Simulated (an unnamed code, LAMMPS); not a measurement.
# Aqueous H3O+ and Cl-, 0.8 mol of acid per kg of water at 280 K (206 atoms): cheaper and dearer calculations compared

Aim: see how far forces, energy, pressure and gap of aqueous H3O+ and Cl-, 0.8 mol of acid per kg of water at 280 K (206 atoms) move when the settings change, and what each change costs. A setting counts as converged where the r.m.s. difference of forces stays under 1 % of the r.m.s. force.

Main program and level: unnamed code; Kohn-Sham DFT, PBE+D4, PAW (set soft_2), plane waves.

**1. Starting point**

The cell holds 206 atoms: 68 O, 137 H and 1 Cl. Its edges and angles: a = 12.740 Å, b = 12.740 Å, c = 12.740 Å, α = 90.0°, β = 90.0°, γ = 90.0°. 67 H2O, 1 H3O+, 1 Cl- placed at random, at 1.01 g/cm³; overlaps pushed apart, then 10 ps at 420 K with Joung-Cheatham ions (J. Phys. Chem. B 112, 9020 (2008)); MMFF94 bonds, angles, torsions, charges and radii (Halgren, J. Comput. Chem. 17, 490 (1996)) in harmonic and 12-6 forms; SPC/E water (Berendsen, Grigera and Straatsma, J. Phys. Chem. 91, 6269 (1987)). Snapshot after 20 ps at 280 K and fixed volume.

Limits known from the start: The network of contacts between molecules at the start is that of the classical potential that made the cell, and needn't be the one that DFT or experiment would give. The density was typed from a rule of thumb and may lie off the real one at this temperature. Only the Γ point is sampled in the main run, in a cell whose shortest periodic width is 13 Å.

**2. The classical run that made the cell**

A classical potential makes the cell.

This step: classical MD, Joung-Cheatham ions (J. Phys. Chem. B 112, 9020 (2008)); MMFF94 bonds, angles, torsions, charges and radii (Halgren, J. Comput. Chem. 17, 490 (1996)) in harmonic and 12-6 forms; SPC/E water (Berendsen, Grigera and Straatsma, J. Phys. Chem. 91, 6269 (1987)) (LAMMPS 22 Jul 2025 - Update 4).

Contents of in.lmp:

```
# aqueous H3O+ and Cl-, 0.8 mol of salt per kg of water
units real
atom_style full
boundary p p p
bond_style harmonic
angle_style harmonic
dihedral_style opls
improper_style harmonic
special_bonds lj 0 0 0.5 coul 0 0 0.75
read_data data.lmp
neigh_modify delay 0 every 1 check yes one 4000
comm_modify cutoff 12.0
timestep 0.5
thermo_style custom step time temp pe press density
thermo_modify norm yes
# push overlapping molecules apart
pair_style soft 2.6
pair_coeff * * 0.0
variable a equal ramp(1,60)
fix ad all adapt 1 pair soft a * * v_a
velocity all create 420 785811 mom yes dist gaussian
fix lim all nve/limit 0.03
fix lan all langevin 420 420 50 785812 zero yes
thermo 1000
run 3000 post no
unfix ad
pair_style lj/cut/coul/long 9.0
pair_modify mix arithmetic tail yes
pair_coeff 1 1 0.0763 3.3270   # O
pair_coeff 2 2 0.0100 1.2000   # H
pair_coeff 3 3 0.1553 3.1660   # O
pair_coeff 4 4 0.0000 1.0000   # H
pair_coeff 5 5 0.0128 4.8305   # Cl
kspace_style pppm 1.0e-4
# [... 18 lines left out ...]
compute msd all msd com yes
thermo 5000
fix md all nvt temp 280 280 100
run 20000 post no
print "== T280: mean square displacement over the hold $(c_msd[4]:%.2f) A^2"
unfix md
uncompute msd
write_dump all custom T280.dump id type xs ys zs modify sort id
```

On the command line:

```sh
$ lmp -in in.lmp -log none -nocite
```

Numbers of over 12 decimals in the logs are rounded to 6 here.

Log:

```text
LAMMPS (22 Jul 2025 - Update 4)
Reading data file ...
  orthogonal box = (0 0 0) to (12.74011 12.74011 12.74011)
  206 atoms
  orthogonal box = (0 0 0) to (12.74011 12.74011 12.74011)
  137 bonds
  70 angles
   Step          Time           Temp          PotEng         Press         Density
         0   0              420            0.22781458     9737.5213      1.0129994
      1000   500            395.98927      0.9306603      29441.157      1.0129994
      2000   1000           433.41947      0.74349352     39657.667      1.0129994
      3000   1500           395.4531       0.83138663     39275.664      1.0129994
PPPM initialization ...
  G vector (1/distance) = 0.30143499
  grid = 8 8 8
  estimated relative force accuracy = 6.8619686e-05
   Step          Time           Temp          PotEng         Press         Density
      3000   1500           395.4531       0.70533109     42737.736      1.0129994
[... 13 lines left out ...]
      2000   1000           383.21839     -3.9016544      3012.575       1.0129994
   Step          Time           Temp          PotEng         Press         Density
      2000   1000           569.2737      -4.3627111     -2770.0034      1.0129994
[... 5 lines left out ...]
   Step          Time           Temp          PotEng         Press         Density
[... 4 lines left out ...]
   Step          Time           Temp          PotEng         Press         Density
[... 2 lines left out ...]
     25000   24000          289.53835     -4.5481613      1255.1454      1.0129994
     30000   29000          281.1835      -4.5995074     -868.45469      1.0129994
     35000   34000          315.95523     -4.5747577      314.18045      1.0129994
     37000   36000          255.52748     -4.6559741      970.97397      1.0129994
== T280: mean square displacement over the hold 18.93 A^2
```

The input also reads data.lmp (atoms, bonds and types; not printed here).

**3. Plane-wave single point**

This run is the reference for what follows, at a cutoff of 420 eV.

Contents of input.yaml:

```yaml
crystal:
  lattice:
    - [12.74011, 0.0, 0.0]
    - [0.0, 12.74011, 0.0]
    - [0.0, 0.0, 12.74011]
  atoms:
    - { symbol: O, position: [0.84607, 0.72756, 0.87211] }
    - { symbol: H, position: [0.84075, 0.74563, 0.79793] }
    - { symbol: H, position: [0.79087, 0.77022, 0.90743] }
    - { symbol: H, position: [0.83016, 0.65391, 0.87475] }
    - { symbol: O, position: [0.5318, 0.33808, 0.69352] }
    - { symbol: H, position: [0.53463, 0.38833, 0.75375] }
    - { symbol: H, position: [0.47095, 0.28939, 0.7029] }
    - { symbol: O, position: [0.27411, 0.33497, 0.21037] }
    - { symbol: H, position: [0.20213, 0.35176, 0.18394] }
    - { symbol: H, position: [0.32185, 0.39575, 0.19667] }
    - { symbol: O, position: [0.27656, 0.95368, 0.74472] }
    - { symbol: H, position: [0.26663, 0.88649, 0.70538] }
    - { symbol: H, position: [0.27997, 0.01345, 0.69397] }
    - { symbol: O, position: [0.36586, 0.22181, 0.71994] }
    - { symbol: H, position: [0.35653, 0.15985, 0.67266] }
    - { symbol: H, position: [0.31207, 0.21948, 0.77705] }
    - { symbol: O, position: [0.30149, 0.09982, 0.20483] }
    - { symbol: H, position: [0.24057, 0.1234, 0.16131] }
    - { symbol: H, position: [0.31237, 0.15016, 0.26406] }
    - { symbol: O, position: [0.35642, 0.88596, 0.23824] }
    - { symbol: H, position: [0.32961, 0.94407, 0.1928] }
    - { symbol: H, position: [0.29689, 0.83897, 0.25846] }
    - { symbol: O, position: [0.31345, 0.46215, 0.64004] }
    - { symbol: H, position: [0.30207, 0.49747, 0.70921] }
    - { symbol: H, position: [0.34619, 0.39177, 0.65168] }
    - { symbol: O, position: [0.5525, 0.81946, 0.25544] }
    - { symbol: H, position: [0.4797, 0.83908, 0.23362] }
    - { symbol: H, position: [0.6041, 0.86668, 0.21983] }
    - { symbol: O, position: [0.08672, 0.96602, 0.43856] }
    - { symbol: H, position: [0.14719, 0.99943, 0.47582] }
    - { symbol: H, position: [0.05422, 0.01802, 0.38956] }
    - { symbol: O, position: [0.09823, 0.37301, 0.10115] }
    [... 168 atom lines left out ...]
    - { symbol: H, position: [0.02292, 0.11552, 0.23379] }
    - { symbol: H, position: [0.99447, 0.16003, 0.35057] }
    - { symbol: O, position: [0.18788, 0.58532, 0.95257] }
    - { symbol: H, position: [0.14027, 0.52391, 0.94148] }
    - { symbol: H, position: [0.14511, 0.64874, 0.97016] }
    - { symbol: Cl, position: [0.07677, 0.13255, 0.08093] }
kpoints:
  mp_grid: { grid: [1, 1, 1] }
hamiltonian:
  xc: pbe
  dispersion: d4
scf:
  occupations: { method: fixed }
output:
  forces: true
  stress: true
  populations: true
  dos:
    method: { smearing: { sigma: 0.1 } }
    de: 0.1
    projected: { site_lists: { Cl: [Cl], H: [H], O: [O] } }
  eigenvalues: true
  write_density: true
  write_potential: true
  volumetric_format: npy
  elf: true
```

On the command line:

```sh
$ dft run input.yaml --threads 8 --pin off --max-ram 15872MiB --backend cpu --events-out ev --progress --plain --runs-dir out
```

Log:

```text
Engine: dft, aarch64-unknown-linux-gnu
Pseudopotentials: kind: paw
Pseudopotential: O, paw, valence charge 6, recommended cutoff 420 eV (normal), O.paw
Pseudopotential: H, paw, valence charge 1, recommended cutoff 420 eV (normal), H.paw
Pseudopotential: Cl, paw, valence charge 7, recommended cutoff 420 eV (normal), Cl.paw
[... 5 lines on functional and potentials left out ...]
Crystal: 206 atoms, lattice volume = 2067.852 Å³
Basis set: ecut = 420 eV, 40483 PW (Γ), exchange–correlation on 180×180×180 points (8 copies of the dense FFT grid, shifted against one another)
Bands: 482, of which v1, the nominal top of the filled ones, is band 276 counted from 1 (275 counted from 0)
Symmetry: 1 space group operations
Space group: P1 (ITA 1), of the structure as read, at distance tolerance 1.3e-4 Å
k-points: 1
[... 7 lines on functional and potentials left out ...]
Initial density: superposition of atomic densities (neutral atoms: chi_scale 0, normalization atom), corrected by the library's trained network
Initial wavefunctions: pseudopotential atomic-orbital guess
Functional: x = pbe(κ = 0.804, μ = 0.219515), c = pbe(β = 0.066725)
SCF iter   1: F=—  HF=-41875.439007 eV  |F-HF|=—  |Δ(HF+E_count)|=         —  Δρ=2.82e-3  dr2=1.92e-1  ethr=1.77e-3  ⟨swp⟩=4.0  Hψ=1721  notcnv=0  defer=201
preconditioner: auto → Resta (q_TF=auto, 2.189 Å⁻¹)  ε∞=2.2  [insulator: Δε(μ)=4.206 eV  Ē_g=17.728 eV  n_scr=364 (ndim 8)  ℏωp=19.2 eV  f_vac=0.278  ε∞_Penn≈2.2]
SCF iter   2: F=—  HF=-41875.332648 eV  |F-HF|=—  |Δ(HF+E_count)|=   1.06e-1  Δρ=1.35e-3  dr2=4.30e-2  ethr=3.49e-5  ⟨swp⟩=2.0  Hψ=695  notcnv=0  defer=204
SCF iter   3: F=—  HF=-41875.296061 eV  |F-HF|=—  |Δ(HF+E_count)|=   3.66e-2  Δρ=6.37e-4  dr2=1.15e-2  ethr=7.79e-6  ⟨swp⟩=3.0  Hψ=503  notcnv=0  defer=204
SCF iter   4: F=—  HF=-41875.292508 eV  |F-HF|=—  |Δ(HF+E_count)|=   3.55e-3  Δρ=1.86e-4  dr2=8.41e-4  ethr=2.08e-6  ⟨swp⟩=3.0  Hψ=562  notcnv=0  defer=204
SCF iter   5: F=—  HF=-41875.292459 eV  |F-HF|=—  |Δ(HF+E_count)|=   4.94e-5  Δρ=9.32e-5  dr2=1.52e-4  ethr=1.52e-7  ⟨swp⟩=2.0  Hψ=502  notcnv=0  defer=204
SCF iter   6: F=—  HF=-41875.292438 eV  |F-HF|=—  |Δ(HF+E_count)|=   2.11e-5  Δρ=3.20e-5  dr2=1.59e-5  ethr=2.76e-8  ⟨swp⟩=2.0  Hψ=557  notcnv=0  defer=202
SCF iter   7: F=—  HF=-41875.292685 eV  |F-HF|=—  |Δ(HF+E_count)|=   2.48e-4  Δρ=8.09e-6  dr2=1.19e-6  ethr=2.88e-9  ⟨swp⟩=2.0  Hψ=737  notcnv=0  defer=199
SCF iter   8: F=—  HF=-41875.292686 eV  |F-HF|=—  |Δ(HF+E_count)|=   6.94e-7  Δρ=4.41e-6  dr2=3.29e-7  ethr=2.16e-10  ⟨swp⟩=2.0  Hψ=558  notcnv=0  defer=199
SCF iter   9: F=-41875.292686 eV  HF=-41875.292686 eV  |F-HF|=1.00e-9  |Δ(HF+E_count)|=   2.09e-8  Δρ=1.02e-6  dr2=1.83e-8  ethr=1.81e-11  ⟨swp⟩=21.0  Hψ=4710  notcnv=0
SCF 1 converged in 9 iterations: F = -41875.292686 eV  dr2 = 1.83e-8
  greatest PAW one-centre occupation: 0.906 electrons in one spin orbital (limit 2), on the Cl atom at site 205 (counted from 0), in its partial waves of l = 0
WARN: The input density's exchange-correlation potential varies sharply where the density is thin. Do not read a vacuum level from v_tot or v_xc, or from such a field of the output density. On a cell that repeats whose density bears no net charge and no dipole along the vacuum's axis use v_es (v_loc + v_h of the components); [...]
SCF converged after 9 iterations
Free energy (F): -41875.292686 eV
Harris-Foulkes:  -41875.292686 eV  (|F-HF|=1.00e-9)
Internal energy: -41875.292686 eV  (E = F + TS)
E sigma→0 (E₀):  -41875.292686 eV
Fermi energy:    -2.025480 eV
--- Per-component energies (eV) ---
  E_band       = -5288.692413
  E_kinetic    = 13907.520846
  E_local      = -43832.871790  (includes V_loc(G=0)·N_el)
  E_nonlocal   = 3530.023277
  E_hartree    = 15843.060214
  E_xc         = -6287.023860
  E_vxc        = -8020.326085  (∫ρ·V_xc dr)
  E_paw        = -11519.128290  (= ΣΔE_a)
  E_vpaw       = -2559.170316  (= ΣTr[D̂ρ^β])
  E_aug_tail   = 0.012354  (compensation charges beyond the density's cutoff)
  E_ewald      = -13510.734194
  E_disp       = -6.151243  (pairwise vdW)
  E_smearing   = -0.000000  (= −TS)
  E_closure    = 0.000000  (closes the sum)
  Σ components = -41875.292686   (vs F -41875.292686, Δ=0.00e0)
--- Forces (eV/Å), atoms counted from 1 ---
  atom   1  O      0.70966219     1.80436789     0.30391748
  atom   2  H     -0.17646075     0.35320232    -1.36197194
  atom   3  H     -0.64352938    -0.28176547     0.20066359
  atom   4  H     -0.74540064    -2.36473024     0.77915480
  atom   5  O      0.02419615    -0.22595615    -0.80691752
  atom   6  H     -0.09879176     0.10287325     0.08512306
  atom   7  H      0.32501192     0.18301532     0.47021442
  atom   8  O     -0.08898261    -0.20086925     0.53632324
  atom   9  H      0.89458787     0.35013643    -0.21633815
  atom  10  H     -0.67928401    -0.10206868     0.18262794
  atom  11  O      0.11753568    -0.21112035    -0.46798773
  atom  12  H      0.12693670     1.13646960     0.16956211
  atom  13  H     -0.08595466    -1.10076296     0.20922856
  atom  14  O     -0.61090125    -0.62740760    -0.26478620
[...]
atom 205  H     -0.06456356    -0.46364179     0.01577868
  atom 206  Cl    -0.10329770    -0.10376828    -0.08282061
  max |Σ_I F_I| component: 5.94e-5 eV/Å
--- Stress (GPa, compression-positive) ---
       -2.109870       0.080745      -0.643719
        0.080745      -2.647497      -0.033792
       -0.643719      -0.033792      -1.803284
  P = ⅓ Tr σ = -2.1869 GPa (-21.869 kbar)
--- Band table (eV) ---
  k-point 0: bands = ["-24.7471", "-22.0657", "-21.8273", "-21.7117", [... 466 levels ...], "11.0428", "11.0524", "11.0846", "11.1086", "11.1154", "11.1714", "11.1948", "11.2177", "11.2639", "11.2973", "11.3253", "11.3533"]
--- Löwdin populations: 206 sites ---
  site symbol       q [e]
     0      O      6.4699
     1      H      0.5634
     2      H      0.5516
[...]
205     Cl      7.5016
  spilling = 0.010842 (of n_electrons = 552.000000)
```

The job ended after 26 s (8 threads of Arm Neoverse V2, shared host; peak memory 2.9 GiB).

The program notes that the exchange-correlation potential is rough where the density is thin.

The run gave:

- free energy: -41875.2927 eV
- free energy per atom: -203.2781 eV/atom
- SCF cycles: 9
- pressure: -2.187 GPa
- r.m.s. force component: 0.523 eV/Å
- longest force: 2.599 eV/Å
- Fermi energy: -2.025 eV
- gap (highest filled to lowest empty level): 3.975 eV
- spilling of the projection: 0.01084

The r.m.s. force component of 0.52 eV/Å and the pressure of -2.2 GPa set the scale for the differences below.

**4. Functional r2SCAN+D4 (500 eV)**

The meta-GGA r2SCAN uses the kinetic energy density as well as the density and its gradient. Besides, the parameters of the dispersion term change with the functional and the cutoff goes from 420 to 500 eV.

This step: Kohn-Sham DFT, r2SCAN+D4, PAW (set soft_2), plane waves (unnamed code).

input.yaml, the sections that differ from step 3:

```yaml
hamiltonian:
  xc: r2scan
  dispersion: d4
output:
  forces: true
  stress: true
  populations: true
  dos:
    method: { smearing: { sigma: 0.15 } }
    de: 0.1
    projected: { site_lists: { Cl: [Cl], H: [H], O: [O] } }
  eigenvalues: true
# crystal, kpoints, scf: as in step 3
```

Log:

```text
[...]
Crystal: 206 atoms, lattice volume = 2067.852 Å³
Basis set: ecut = 500 eV, 52515 PW (Γ), exchange–correlation on 384×384×384 points (64 copies of the dense FFT grid, shifted against one another)
Bands: 482, of which v1, the nominal top of the filled ones, is band 276 counted from 1 (275 counted from 0)
Symmetry: 1 space group operations
[...]
k-points: 1
[...]
SCF iter   1: F=—  HF=-41959.324501 eV  |F-HF|=—  |Δ(HF+E_count)|=         —  Δρ=5.83e-3  dr2=6.66e-1  dr2_τ=8.84e0  ethr=1.77e-3  ⟨swp⟩=5.0  Hψ=1723  notcnv=0  defer=204
[...]
SCF iter   8: F=—  HF=-41956.216936 eV  |F-HF|=—  |Δ(HF+E_count)|=   2.92e-6  Δρ=6.30e-6  dr2=6.14e-7  dr2_τ=8.83e-8  ethr=3.72e-10  ⟨swp⟩=3.0  Hψ=569  notcnv=0  defer=200
SCF iter   9: F=-41956.216937 eV  HF=-41956.216937 eV  |F-HF|=1.06e-7  |Δ(HF+E_count)|=   2.56e-7  Δρ=1.21e-6  dr2=3.10e-8  dr2_τ=2.68e-9  ethr=1.81e-11  ⟨swp⟩=15.0  Hψ=3971  notcnv=0
SCF 1 converged in 9 iterations: F = -41956.216937 eV  dr2 = 3.10e-8
[...]
SCF converged after 9 iterations
Free energy (F): -41956.216937 eV
[...]
Internal energy: -41956.216937 eV  (E = F + TS)
E sigma→0 (E₀):  -41956.216937 eV
Fermi energy:    -2.532080 eV
[...]
Σ components = -41956.216937   (vs F -41956.216937, Δ=0.00e0)
--- Forces (eV/Å), atoms counted from 1 ---
  atom   1  O      0.26826833     1.70995170     0.06075195
  atom   2  H     -0.12891402     0.28087572    -0.93980345
  atom   3  H     -0.34202366    -0.49914225     0.00981619
  atom   4  H     -0.65611521    -1.93324198     0.75810146
[...]
atom 206  Cl    -0.10033004    -0.10536138    -0.07622511
  max |Σ_I F_I| component: 5.66e-5 eV/Å
--- Stress (GPa, compression-positive) ---
       -4.010343       0.117389      -0.699929
        0.117390      -4.588616       0.034400
       -0.699930       0.034401      -3.720346
  P = ⅓ Tr σ = -4.1064 GPa (-41.064 kbar)
--- Band table (eV) ---
[...]
--- Löwdin populations: 206 sites ---
  site symbol       q [e]
     0      O      6.4835
     1      H      0.5521
     2      H      0.5399
[...]
205     Cl      7.5236
  spilling = 0.010720 (of n_electrons = 552.000000)
```

Run time: 51 s. Hardware: 8 threads; peak memory 5.9 GiB.

Forces differ from the reference by 265 meV/Å r.m.s., 51 % of their size; the pressure by -1.9 GPa and the gap by +0.63 eV. It took 51 s and 9 cycles; the reference's time can't be set against it, since the two runs asked for unlike analyses.

**5. Dispersion D3(BJ)+ATM**

One dispersion term is swapped for another; the reference holds D4. Such a term doesn't depend on the density, so the levels stay.

This step: Kohn-Sham DFT, PBE+D3(BJ) with three-body term, PAW (set soft_2), plane waves (unnamed code).

input.yaml: that of step 4 with these lines changed.

```diff
@@ -10,4 +10,4 @@
 hamiltonian:
-  xc: r2scan
-  dispersion: d4
+  xc: pbe
+  dispersion: d3bjatm
 scf:
@@ -19,3 +19,3 @@
   dos:
-    method: { smearing: { sigma: 0.15 } }
+    method: { smearing: { sigma: 0.08 } }
     de: 0.1
```

Log:

```text
[...]
Crystal: 206 atoms, lattice volume = 2067.852 Å³
Basis set: ecut = 420 eV, 40483 PW (Γ), exchange–correlation on 180×180×180 points (8 copies of the dense FFT grid, shifted against one another)
Bands: 482, of which v1, the nominal top of the filled ones, is band 276 counted from 1 (275 counted from 0)
Symmetry: 1 space group operations
[...]
k-points: 1
[...]
SCF iter   1: F=—  HF=-41876.038340 eV  |F-HF|=—  |Δ(HF+E_count)|=         —  Δρ=2.82e-3  dr2=1.92e-1  ethr=1.77e-3  ⟨swp⟩=4.0  Hψ=1721  notcnv=0  defer=201
[...]
SCF iter   8: F=—  HF=-41875.892019 eV  |F-HF|=—  |Δ(HF+E_count)|=   6.94e-7  Δρ=4.41e-6  dr2=3.29e-7  ethr=2.16e-10  ⟨swp⟩=2.0  Hψ=558  notcnv=0  defer=199
SCF iter   9: F=-41875.892019 eV  HF=-41875.892019 eV  |F-HF|=9.31e-10  |Δ(HF+E_count)|=   2.04e-8  Δρ=1.02e-6  dr2=1.83e-8  ethr=1.81e-11  ⟨swp⟩=16.0  Hψ=3746  notcnv=0
SCF 1 converged in 9 iterations: F = -41875.892019 eV  dr2 = 1.83e-8
[...]
SCF converged after 9 iterations
Free energy (F): -41875.892019 eV
[...]
Internal energy: -41875.892019 eV  (E = F + TS)
E sigma→0 (E₀):  -41875.892019 eV
Fermi energy:    -2.025480 eV
[...]
Σ components = -41875.892019   (vs F -41875.892019, Δ=0.00e0)
--- Forces (eV/Å), atoms counted from 1 ---
  atom   1  O      0.72581993     1.80884064     0.31327770
  atom   2  H     -0.17827871     0.35623971    -1.37407260
  atom   3  H     -0.65269329    -0.27545319     0.20434475
  atom   4  H     -0.75013355    -2.37653855     0.77642008
[...]
atom 206  Cl    -0.10319440    -0.10566778    -0.08536086
  max |Σ_I F_I| component: 5.75e-5 eV/Å
--- Stress (GPa, compression-positive) ---
       -2.093132       0.081577      -0.642557
        0.081577      -2.630060      -0.034421
       -0.642557      -0.034421      -1.782385
  P = ⅓ Tr σ = -2.1685 GPa (-21.685 kbar)
--- Band table (eV) ---
[...]
--- Löwdin populations: 206 sites ---
  site symbol       q [e]
     0      O      6.4699
     1      H      0.5634
     2      H      0.5516
[...]
205     Cl      7.5016
  spilling = 0.010842 (of n_electrons = 552.000000)
```

Wall time 24 s (8 threads); peak memory 2.9 GiB; 3.1 min of CPU time.

Forces differ from the reference by 5.8 meV/Å r.m.s., 1.1 % of their size.

(Continued in part 2 of 3.)

[Logs are printed without paths, hosts, clocks, repeated set-up lines and the standing remarks that a program may print on its own settings, such as how far it seeks lower states.]

[Hosts, paths, dates, database ids (printed as entryN), source tags and the programs' standing remarks are cut or masked in the printed files.]

[The MMFF94 radii named for the starting cell were scaled by 0.96; in molecules described by MMFF94, hydrogen bound to N, O or S took a small fixed 12-6 site in their place.]
